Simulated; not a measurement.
# Charge trapping in a frame of liquid LiBr from 930 K (136 atoms)

Aim: add and remove one electron in a frame of liquid LiBr from 930 K (136 atoms), with atoms held and relaxed, and read trapping energy and localisation.

Calculated with an electronic-structure code; Kohn-Sham DFT, RPBE, PAW (set soft_2), plane waves.

## (1) The structure

The cell holds 136 atoms: 68 Li and 68 Br. Its edges and angles: a = 15.857 Å, b = 15.857 Å, c = 15.857 Å, α = 90.0°, β = 90.0°, γ = 90.0°. 136 atoms (68 Li, 68 Br) placed at random at 2.46 g/cm³, melted at 1800 K for 10 ps at fixed volume with the Lennard-Jones and Coulomb ion parameters for SPC/E (Joung and Cheatham, J. Phys. Chem. B 112, 9020 (2008)), full charges. Snapshot at the end of a hold of 20 ps at 930 K and fixed volume. The density is the measured one of the melt at 930 K (2.4594 g/cm³).

What the set-up can't give: The starting topology of bonds comes from the classical model, and needn't be the one that DFT or experiment would give. The ion parameters were fitted for water, not for melts, so the starting structure of this cell may lie well off the real melt's. Sampling is at Γ alone, for a cell whose shortest periodic width is 16 Å. The liquid is relaxed first, so the results are those of a frozen frame at zero temperature.

## (2) Single point at the start

A single point comes first, to see the forces before anything moves.

input.yaml reads:

```yaml
crystal:
  lattice:
    - [15.8571, 0.0, 0.0]
    - [0.0, 15.8571, 0.0]
    - [0.0, 0.0, 15.8571]
  atoms:
    - { symbol: Li, position: [0.53909, 0.79747, 0.48764] }
    - { symbol: Li, position: [0.8512, 0.16719, 0.57385] }
    - { symbol: Li, position: [0.00255, 0.57264, 0.14733] }
    - { symbol: Li, position: [0.01802, 0.01994, 0.35407] }
    - { symbol: Li, position: [0.31582, 0.15555, 0.58852] }
    - { symbol: Li, position: [0.41334, 0.75122, 0.88356] }
    - { symbol: Li, position: [0.19805, 0.93376, 0.78703] }
    - { symbol: Li, position: [0.03434, 0.05592, 0.00139] }
    - { symbol: Li, position: [0.10254, 0.71496, 0.84696] }
    - { symbol: Li, position: [0.82889, 0.32842, 0.15878] }
    - { symbol: Li, position: [0.86492, 0.00948, 0.15734] }
    - { symbol: Li, position: [0.19365, 0.2651, 0.3138] }
    - { symbol: Li, position: [0.3732, 0.63514, 0.48956] }
    - { symbol: Li, position: [0.74087, 0.8249, 0.25514] }
    - { symbol: Li, position: [0.62551, 0.81245, 0.69835] }
    - { symbol: Li, position: [0.99242, 0.54568, 0.90258] }
    - { symbol: Li, position: [0.37504, 0.89642, 0.68162] }
    - { symbol: Li, position: [0.87122, 0.37088, 0.527] }
    - { symbol: Li, position: [0.93104, 0.79854, 0.41102] }
    - { symbol: Li, position: [0.22732, 0.7281, 0.23694] }
    - { symbol: Li, position: [0.81466, 0.68819, 0.77088] }
    - { symbol: Li, position: [0.50276, 0.5963, 0.33053] }
    - { symbol: Li, position: [0.33018, 0.65075, 0.73713] }
    - { symbol: Li, position: [0.46842, 0.28254, 0.39083] }
    - { symbol: Li, position: [0.19616, 0.77582, 0.53849] }
    - { symbol: Li, position: [0.66383, 0.0881, 0.10556] }
    - { symbol: Li, position: [0.77332, 0.99942, 0.88222] }
    - { symbol: Li, position: [0.41358, 0.11075, 0.19632] }
    - { symbol: Li, position: [0.53116, 0.08605, 0.41256] }
    - { symbol: Li, position: [0.65258, 0.37193, 0.47049] }
    - { symbol: Li, position: [0.31224, 0.44128, 0.9453] }
    - { symbol: Li, position: [0.40191, 0.35897, 0.56659] }
    [... 98 atom lines left out ...]
    - { symbol: Br, position: [0.05478, 0.00669, 0.17984] }
    - { symbol: Br, position: [0.44504, 0.35437, 0.97967] }
    - { symbol: Br, position: [0.54256, 0.4248, 0.60019] }
    - { symbol: Br, position: [0.58864, 0.48605, 0.82731] }
    - { symbol: Br, position: [0.33764, 0.55223, 0.07551] }
    - { symbol: Br, position: [0.89595, 0.23907, 0.39296] }
kpoints:
  mp_grid: { grid: [1, 1, 1] }
hamiltonian:
  xc: rpbe
scf:
  occupations: { method: fermi_dirac, width: 0.025 }
output:
  forces: true
```

Command:

```bash
> dft run input.yaml --threads 4 --pin off --max-ram 15872MiB --backend cpu --events-out ev --progress --plain --runs-dir out
```

Numbers of over 12 decimals in the logs are rounded to 6 here.

The program printed:

```text
[...]
Pseudopotentials: kind: paw
Pseudopotential: Li, paw, valence charge 3, recommended cutoff 420 eV (normal), Li.paw
Pseudopotential: Br, paw, valence charge 7, recommended cutoff 420 eV (normal), Br.paw
[... 5 lines on functional and potentials left out ...]
Crystal: 136 atoms, lattice volume = 3987.230 Å³
Basis set: ecut = 420 eV, 78205 PW (Γ), exchange–correlation on 216×216×216 points (8 copies of the dense FFT grid, shifted against one another)
Bands: 476, of which v1, the nominal top of the filled ones, is band 340 counted from 1 (339 counted from 0)
Symmetry: 1 space group operations
Space group: P1 (ITA 1), of the structure as read, at distance tolerance 1.6e-4 Å
k-points: 1
[... 6 lines on functional and potentials left out ...]
Initial density: superposition of atomic densities (neutral atoms: chi_scale 0, normalization atom), corrected by the library's trained network
Initial wavefunctions: pseudopotential atomic-orbital guess
[...]
SCF iter   1: F=—  HF=-203848.766421 eV  |F-HF|=—  |Δ(HF+E_count)|=         —  Δρ=1.86e-3  dr2=2.20e-1  ethr=1.77e-3  ⟨swp⟩=7.0  Hψ=2215  notcnv=0  defer=107
preconditioner: auto → Resta (q_TF=auto, 2.032 Å⁻¹)  ε∞=2.6  [insulator: Δε(μ)=3.467 eV  Ē_g=10.811 eV  σ=0.025 eV  W_gap=1.00  n_scr=586 (ndim 8)  ℏωp=13.7 eV  f_vac=0.105  D(μ)=0.00/eV (n_scr^D=0)  ε∞_Penn≈2.6]
SCF iter   2: F=—  HF=-203848.727184 eV  |F-HF|=—  |Δ(HF+E_count)|=   3.92e-2  Δρ=9.88e-4  dr2=5.12e-2  ethr=3.23e-5  ⟨swp⟩=2.0  Hψ=827  notcnv=0  defer=129
SCF iter   3: F=—  HF=-203848.724093 eV  |F-HF|=—  |Δ(HF+E_count)|=   3.09e-3  Δρ=2.41e-4  dr2=4.60e-3  ethr=7.52e-6  ⟨swp⟩=3.0  Hψ=694  notcnv=0  defer=47
automatic band count: iteration 3 solves 394 bands in place of 476: the levels show a gap, and the empty bands left out lie too high to hold charge; the band table lists the bands solved (type scf.n_extra_bands for more)
SCF iter   4: F=—  HF=-203848.726203 eV  |F-HF|=—  |Δ(HF+E_count)|=   2.11e-3  Δρ=6.35e-5  dr2=1.88e-4  ethr=6.76e-7  ⟨swp⟩=2.0  Hψ=620  notcnv=0  defer=47
SCF iter   5: F=—  HF=-203848.726685 eV  |F-HF|=—  |Δ(HF+E_count)|=   4.82e-4  Δρ=1.46e-5  dr2=1.40e-5  ethr=2.76e-8  ⟨swp⟩=2.0  Hψ=619  notcnv=0  defer=47
SCF iter   6: F=—  HF=-203848.729414 eV  |F-HF|=—  |Δ(HF+E_count)|=   2.73e-3  Δρ=5.47e-6  dr2=1.44e-6  ethr=2.07e-9  ⟨swp⟩=3.0  Hψ=736  notcnv=0  defer=47
SCF iter   7: F=—  HF=-203848.729418 eV  |F-HF|=—  |Δ(HF+E_count)|=   4.42e-6  Δρ=1.28e-6  dr2=1.41e-7  ethr=2.12e-10  ⟨swp⟩=2.0  Hψ=668  notcnv=0  defer=47
SCF iter   8: F=-203848.729419 eV  HF=-203848.729419 eV  |F-HF|=1.64e-8  |Δ(HF+E_count)|=   2.84e-7  Δρ=4.48e-7  dr2=1.01e-8  ethr=1.47e-11  ⟨swp⟩=4.0  Hψ=1275  notcnv=0
SCF 1 converged in 8 iterations: F = -203848.729419 eV  dr2 = 1.01e-8
[...]
SCF converged after 8 iterations
Free energy (F): -203848.729419 eV
Harris-Foulkes:  -203848.729419 eV  (|F-HF|=1.64e-8)
Internal energy: -203848.729419 eV  (E = F + TS)
E sigma→0 (E₀):  -203848.729419 eV
Fermi energy:    2.211626 eV
--- Per-component energies (eV) ---
[...]
Σ components = -203848.729419   (vs F -203848.729419, Δ=0.00e0)
--- Forces (eV/Å), atoms counted from 1 ---
  atom   1  Li    -0.20414340     0.39840804    -0.28189639
  atom   2  Li    -0.15815890     0.20255695     0.01519913
  atom   3  Li    -0.18076317    -0.27752804    -0.10987380
  atom   4  Li     0.16393625    -0.03583344    -0.12650467
[...]
atom 136  Br    -0.16411318     0.24960398     0.12763867
  max |Σ_I F_I| component: 7.02e-5 eV/Å
```

It took 29 s on 4 threads of Intel Xeon Platinum 8559C (Emerald Rapids), shared host; peak memory 4.7 GiB.

The r.m.s. force at the start is 0.24 eV/Å.

## (3) Relaxation

With the cell held, the atoms are moved downhill towards a nearby minimum.

input.yaml reads:

```yaml
crystal:
  lattice:
    - [15.8571, 0.0, 0.0]
    - [0.0, 15.8571, 0.0]
    - [0.0, 0.0, 15.8571]
  atoms:
    [... the 136 atom lines of step 2 ...]
kpoints:
  mp_grid: { grid: [1, 1, 1] }
hamiltonian:
  xc: rpbe
scf:
  occupations: { method: fermi_dirac, width: 0.025 }
output:
  forces: true
relax:
  f_tol: 0.06
  max_steps: 150
```

The program printed:

```text
[...]
Crystal: 136 atoms, lattice volume = 3987.230 Å³
Basis set: ecut = 420 eV, 78205 PW (Γ), exchange–correlation on 216×216×216 points (8 copies of the dense FFT grid, shifted against one another)
Bands: 476, of which v1, the nominal top of the filled ones, is band 340 counted from 1 (339 counted from 0)
Symmetry: 1 space group operations
[...]
k-points: 1
[...]
SCF iter   1: F=—  HF=-203848.766419 eV  |F-HF|=—  |Δ(HF+E_count)|=         —  Δρ=1.86e-3  dr2=2.20e-1  ethr=1.77e-3  ⟨swp⟩=7.0  Hψ=2215  notcnv=0  defer=107
[...]
SCF iter   6: F=-203848.729418 eV  HF=-203848.729415 eV  |F-HF|=2.60e-6  |Δ(HF+E_count)|=   4.02e-5  Δρ=4.46e-6  dr2=1.16e-6  ethr=2.04e-9  ⟨swp⟩=3.0  Hψ=1091  notcnv=0
SCF 1 converged in 6 iterations: F = -203848.729418 eV  dr2 = 1.16e-6
[...]
relax step   1: F+E_penalty+E_count = -203848.72941773 eV  Δ(F+E_penalty+E_count) = +0.000e0 eV  max|allowed force component| = 8.154e-1 eV/Å  Δτ_max = 0.0000 Å  (6 SCF iters, dr2 threshold 9.00e-5 eV, accepted)
[...]
relax step   2: F+E_penalty+E_count = -203852.05505168 eV  Δ(F+E_penalty+E_count) = -3.326e0 eV  max|allowed force component| = 4.177e-1 eV/Å  Δτ_max = 0.1947 Å  (6 SCF iters, dr2 threshold 4.16e-5 eV, accepted)
[...]
relax step   3: F+E_penalty+E_count = -203853.94025418 eV  Δ(F+E_penalty+E_count) = -1.885e0 eV  max|allowed force component| = 2.262e-1 eV/Å  Δτ_max = 0.1950 Å  (6 SCF iters, dr2 threshold 1.09e-5 eV, accepted)
relax step   4: F+E_penalty+E_count = -203855.09054974 eV  Δ(F+E_penalty+E_count) = -1.150e0 eV  max|allowed force component| = 2.510e-1 eV/Å  Δτ_max = 0.1950 Å  (6 SCF iters, dr2 threshold 1.34e-5 eV, accepted)
relax step   5: F+E_penalty+E_count = -203855.83813720 eV  Δ(F+E_penalty+E_count) = -7.476e-1 eV  max|allowed force component| = 1.491e-1 eV/Å  Δτ_max = 0.1933 Å  (6 SCF iters, dr2 threshold 1.85e-5 eV, accepted)
relax step   6: F+E_penalty+E_count = -203856.28700711 eV  Δ(F+E_penalty+E_count) = -4.489e-1 eV  max|allowed force component| = 1.209e-1 eV/Å  Δτ_max = 0.2000 Å  (6 SCF iters, dr2 threshold 7.85e-6 eV, accepted)
relax step   7: F+E_penalty+E_count = -203856.66797074 eV  Δ(F+E_penalty+E_count) = -3.810e-1 eV  max|allowed force component| = 1.056e-1 eV/Å  Δτ_max = 0.1948 Å  (6 SCF iters, dr2 threshold 5.16e-6 eV, accepted)
relax step   8: F+E_penalty+E_count = -203856.94111289 eV  Δ(F+E_penalty+E_count) = -2.731e-1 eV  max|allowed force component| = 1.326e-1 eV/Å  Δτ_max = 0.2000 Å  (6 SCF iters, dr2 threshold 7.33e-6 eV, accepted)
relax step   9: F+E_penalty+E_count = -203857.16897001 eV  Δ(F+E_penalty+E_count) = -2.279e-1 eV  max|allowed force component| = 1.744e-1 eV/Å  Δτ_max = 0.1950 Å  (6 SCF iters, dr2 threshold 1.34e-5 eV, accepted)
relax step  10: F+E_penalty+E_count = -203857.33182680 eV  Δ(F+E_penalty+E_count) = -1.629e-1 eV  max|allowed force component| = 8.215e-2 eV/Å  Δτ_max = 0.1953 Å  (5 SCF iters, dr2 threshold 3.04e-5 eV, accepted)
relax step  11: F+E_penalty+E_count = -203857.46967804 eV  Δ(F+E_penalty+E_count) = -1.379e-1 eV  max|allowed force component| = 4.071e-1 eV/Å  Δτ_max = 0.1957 Å  (7 SCF iters, accepted)
relax step  12: F+E_penalty+E_count = -203857.61326228 eV  Δ(F+E_penalty+E_count) = -1.436e-1 eV  max|allowed force component| = 1.423e-1 eV/Å  Δτ_max = 0.1922 Å  (5 SCF iters, dr2 threshold 3.68e-5 eV, accepted)
relax step  13: F+E_penalty+E_count = -203857.73840238 eV  Δ(F+E_penalty+E_count) = -1.251e-1 eV  max|allowed force component| = 1.132e-1 eV/Å  Δτ_max = 0.2000 Å  (7 SCF iters, accepted)
relax step  14: F+E_penalty+E_count = -203857.84517547 eV  Δ(F+E_penalty+E_count) = -1.068e-1 eV  max|allowed force component| = 1.269e-1 eV/Å  Δτ_max = 0.1952 Å  (7 SCF iters, accepted)
relax step  15: F+E_penalty+E_count = -203857.96395606 eV  Δ(F+E_penalty+E_count) = -1.188e-1 eV  max|allowed force component| = 1.259e-1 eV/Å  Δτ_max = 0.1955 Å  (5 SCF iters, dr2 threshold 1.02e-5 eV, accepted)
relax step  16: F+E_penalty+E_count = -203858.09403609 eV  Δ(F+E_penalty+E_count) = -1.301e-1 eV  max|allowed force component| = 1.099e-1 eV/Å  Δτ_max = 0.1952 Å  (5 SCF iters, dr2 threshold 1.56e-5 eV, accepted)
relax step  17: F+E_penalty+E_count = -203858.22681228 eV  Δ(F+E_penalty+E_count) = -1.328e-1 eV  max|allowed force component| = 1.244e-1 eV/Å  Δτ_max = 0.1950 Å  (5 SCF iters, dr2 threshold 9.19e-6 eV, accepted)
relax step  18: F+E_penalty+E_count = -203858.33924802 eV  Δ(F+E_penalty+E_count) = -1.124e-1 eV  max|allowed force component| = 9.382e-2 eV/Å  Δτ_max = 0.1950 Å  (5 SCF iters, dr2 threshold 1.18e-5 eV, accepted)
relax step  19: F+E_penalty+E_count = -203858.45735420 eV  Δ(F+E_penalty+E_count) = -1.181e-1 eV  max|allowed force component| = 7.010e-2 eV/Å  Δτ_max = 0.2000 Å  (5 SCF iters, dr2 threshold 5.01e-6 eV, accepted)
relax step  20: F+E_penalty+E_count = -203858.57365936 eV  Δ(F+E_penalty+E_count) = -1.163e-1 eV  max|allowed force component| = 7.480e-2 eV/Å  Δτ_max = 0.1978 Å  (7 SCF iters, accepted)
relax step  21: F+E_penalty+E_count = -203858.67932763 eV  Δ(F+E_penalty+E_count) = -1.057e-1 eV  max|allowed force component| = 6.027e-2 eV/Å  Δτ_max = 0.1981 Å  (7 SCF iters, accepted)
relax step  22: F+E_penalty+E_count = -203858.74630755 eV  Δ(F+E_penalty+E_count) = -6.698e-2 eV  max|allowed force component| = 1.427e-1 eV/Å  Δτ_max = 0.1952 Å  (7 SCF iters, accepted)
relax step  23: F+E_penalty+E_count = -203858.85689356 eV  Δ(F+E_penalty+E_count) = -1.106e-1 eV  max|allowed force component| = 1.308e-1 eV/Å  Δτ_max = 0.2000 Å  (5 SCF iters, dr2 threshold 1.32e-5 eV, accepted)
relax step  24: F+E_penalty+E_count = -203858.96379588 eV  Δ(F+E_penalty+E_count) = -1.069e-1 eV  max|allowed force component| = 8.798e-2 eV/Å  Δτ_max = 0.1953 Å  (5 SCF iters, dr2 threshold 1.44e-5 eV, accepted)
relax step  25: F+E_penalty+E_count = -203859.06252850 eV  Δ(F+E_penalty+E_count) = -9.873e-2 eV  max|allowed force component| = 1.018e-1 eV/Å  Δτ_max = 0.1967 Å  (7 SCF iters, accepted)
relax step  26: F+E_penalty+E_count = -203859.13750200 eV  Δ(F+E_penalty+E_count) = -7.497e-2 eV  max|allowed force component| = 5.973e-2 eV/Å  Δτ_max = 0.2000 Å  (5 SCF iters, dr2 threshold 4.69e-6 eV, accepted)
relax step  27: F+E_penalty+E_count = -203859.13750327 eV  Δ(F+E_penalty+E_count) = -1.265e-6 eV  max|allowed force component| = 5.973e-2 eV/Å  Δτ_max = 0.0000 Å  (4 SCF iters, accepted)
relax step  28: F+E_penalty+E_count = -203859.17105902 eV  Δ(F+E_penalty+E_count) = -3.356e-2 eV  max|allowed force component| = 1.110e-1 eV/Å  Δτ_max = 0.1953 Å  (7 SCF iters, accepted)
relax step  29: F+E_penalty+E_count = -203859.21746087 eV  Δ(F+E_penalty+E_count) = -4.640e-2 eV  max|allowed force component| = 4.453e-2 eV/Å  Δτ_max = 0.2000 Å  (5 SCF iters, dr2 threshold 1.23e-5 eV, accepted)
relax step  30: F+E_penalty+E_count = -203859.21746288 eV  Δ(F+E_penalty+E_count) = -2.011e-6 eV  max|allowed force component| = 4.444e-2 eV/Å  Δτ_max = 0.0000 Å  (4 SCF iters, accepted)
relax step  31: F+E_penalty+E_count = -203859.24914027 eV  Δ(F+E_penalty+E_count) = -3.168e-2 eV  max|allowed force component| = 3.088e-2 eV/Å  Δτ_max = 0.1922 Å  (7 SCF iters, accepted)
relax step  32: F+E_penalty+E_count = -203859.23186217 eV  Δ(F+E_penalty+E_count) = +1.728e-2 eV  max|allowed force component| = 1.792e-1 eV/Å  Δτ_max = 0.1951 Å  (7 SCF iters, rejected (line search))
[...]
relax step  33: F+E_penalty+E_count = -203859.25935984 eV  Δ(F+E_penalty+E_count) = -1.022e-2 eV  max|allowed force component| = 2.602e-2 eV/Å  Δτ_max = 0.0937 Å  (6 SCF iters, accepted)
SCF converged after 6 iterations
Free energy (F): -203859.259360 eV
[...]
Internal energy: -203859.259360 eV  (E = F + TS)
E sigma→0 (E₀):  -203859.259360 eV
Fermi energy:    2.039847 eV
[...]
--- Forces (eV/Å), atoms counted from 1 ---
  atom   1  Li     0.01241086     0.00465877     0.00172817
  atom   2  Li     0.00263579     0.00205878     0.00274188
  atom   3  Li     0.00088808     0.00271154    -0.00298802
  atom   4  Li     0.00134939     0.00055394    -0.00666398
  atom   5  Li    -0.00345996     0.00265120     0.00212759
  atom   6  Li    -0.00128345    -0.00097265    -0.00084106
  atom   7  Li    -0.00402303    -0.00241274     0.00018647
  atom   8  Li    -0.01091661    -0.00224187     0.00593671
  atom   9  Li    -0.00095247     0.00578407     0.00357174
  atom  10  Li     0.00639240    -0.00024433     0.00082970
  atom  11  Li     0.00242830     0.00311720     0.00305929
  atom  12  Li     0.00504234    -0.00081619     0.00161042
  atom  13  Li     0.00165294    -0.00244796    -0.00348078
  atom  14  Li    -0.00258194    -0.00048862    -0.00253306
[...]
atom 135  Br     0.00549993     0.00201324    -0.00310220
  atom 136  Br     0.00526147    -0.00277160     0.00703448
  max |Σ_I F_I| component: 8.10e-5 eV/Å
--- Relaxed structure (33 steps of the walk, 32 accepted, 0 SCFs on fresh bases) ---
  F+E_penalty+E_count = -203859.25935984 eV   max|allowed force component| = 2.602e-2 eV/Å
  atoms:
    - { symbol: Li, position: [0.552524, 0.824018, 0.449593] }
    - { symbol: Li, position: [0.822006, 0.192240, 0.635664] }
    - { symbol: Li, position: [0.021495, 0.566774, 0.121795] }
    - { symbol: Li, position: [0.020614, 0.032322, 0.313110] }
[...]
- { symbol: Br, position: [0.879841, 0.306264, 0.363913] }
```

It took 8.6 min on 4 threads; peak memory 4.7 GiB.

The relaxation converged after 33 steps, 10.5 eV below its start, with a largest force component of 0.026 eV/Å.

[end of part 1 of 4]

[Logs are printed without paths, hosts, clocks, repeated set-up lines and the standing remarks that a program may print on its own settings, such as how far it seeks lower states.]

[Hosts, paths, dates, database ids (printed as entryN), source tags and the programs' standing remarks are cut or masked in the printed files.]
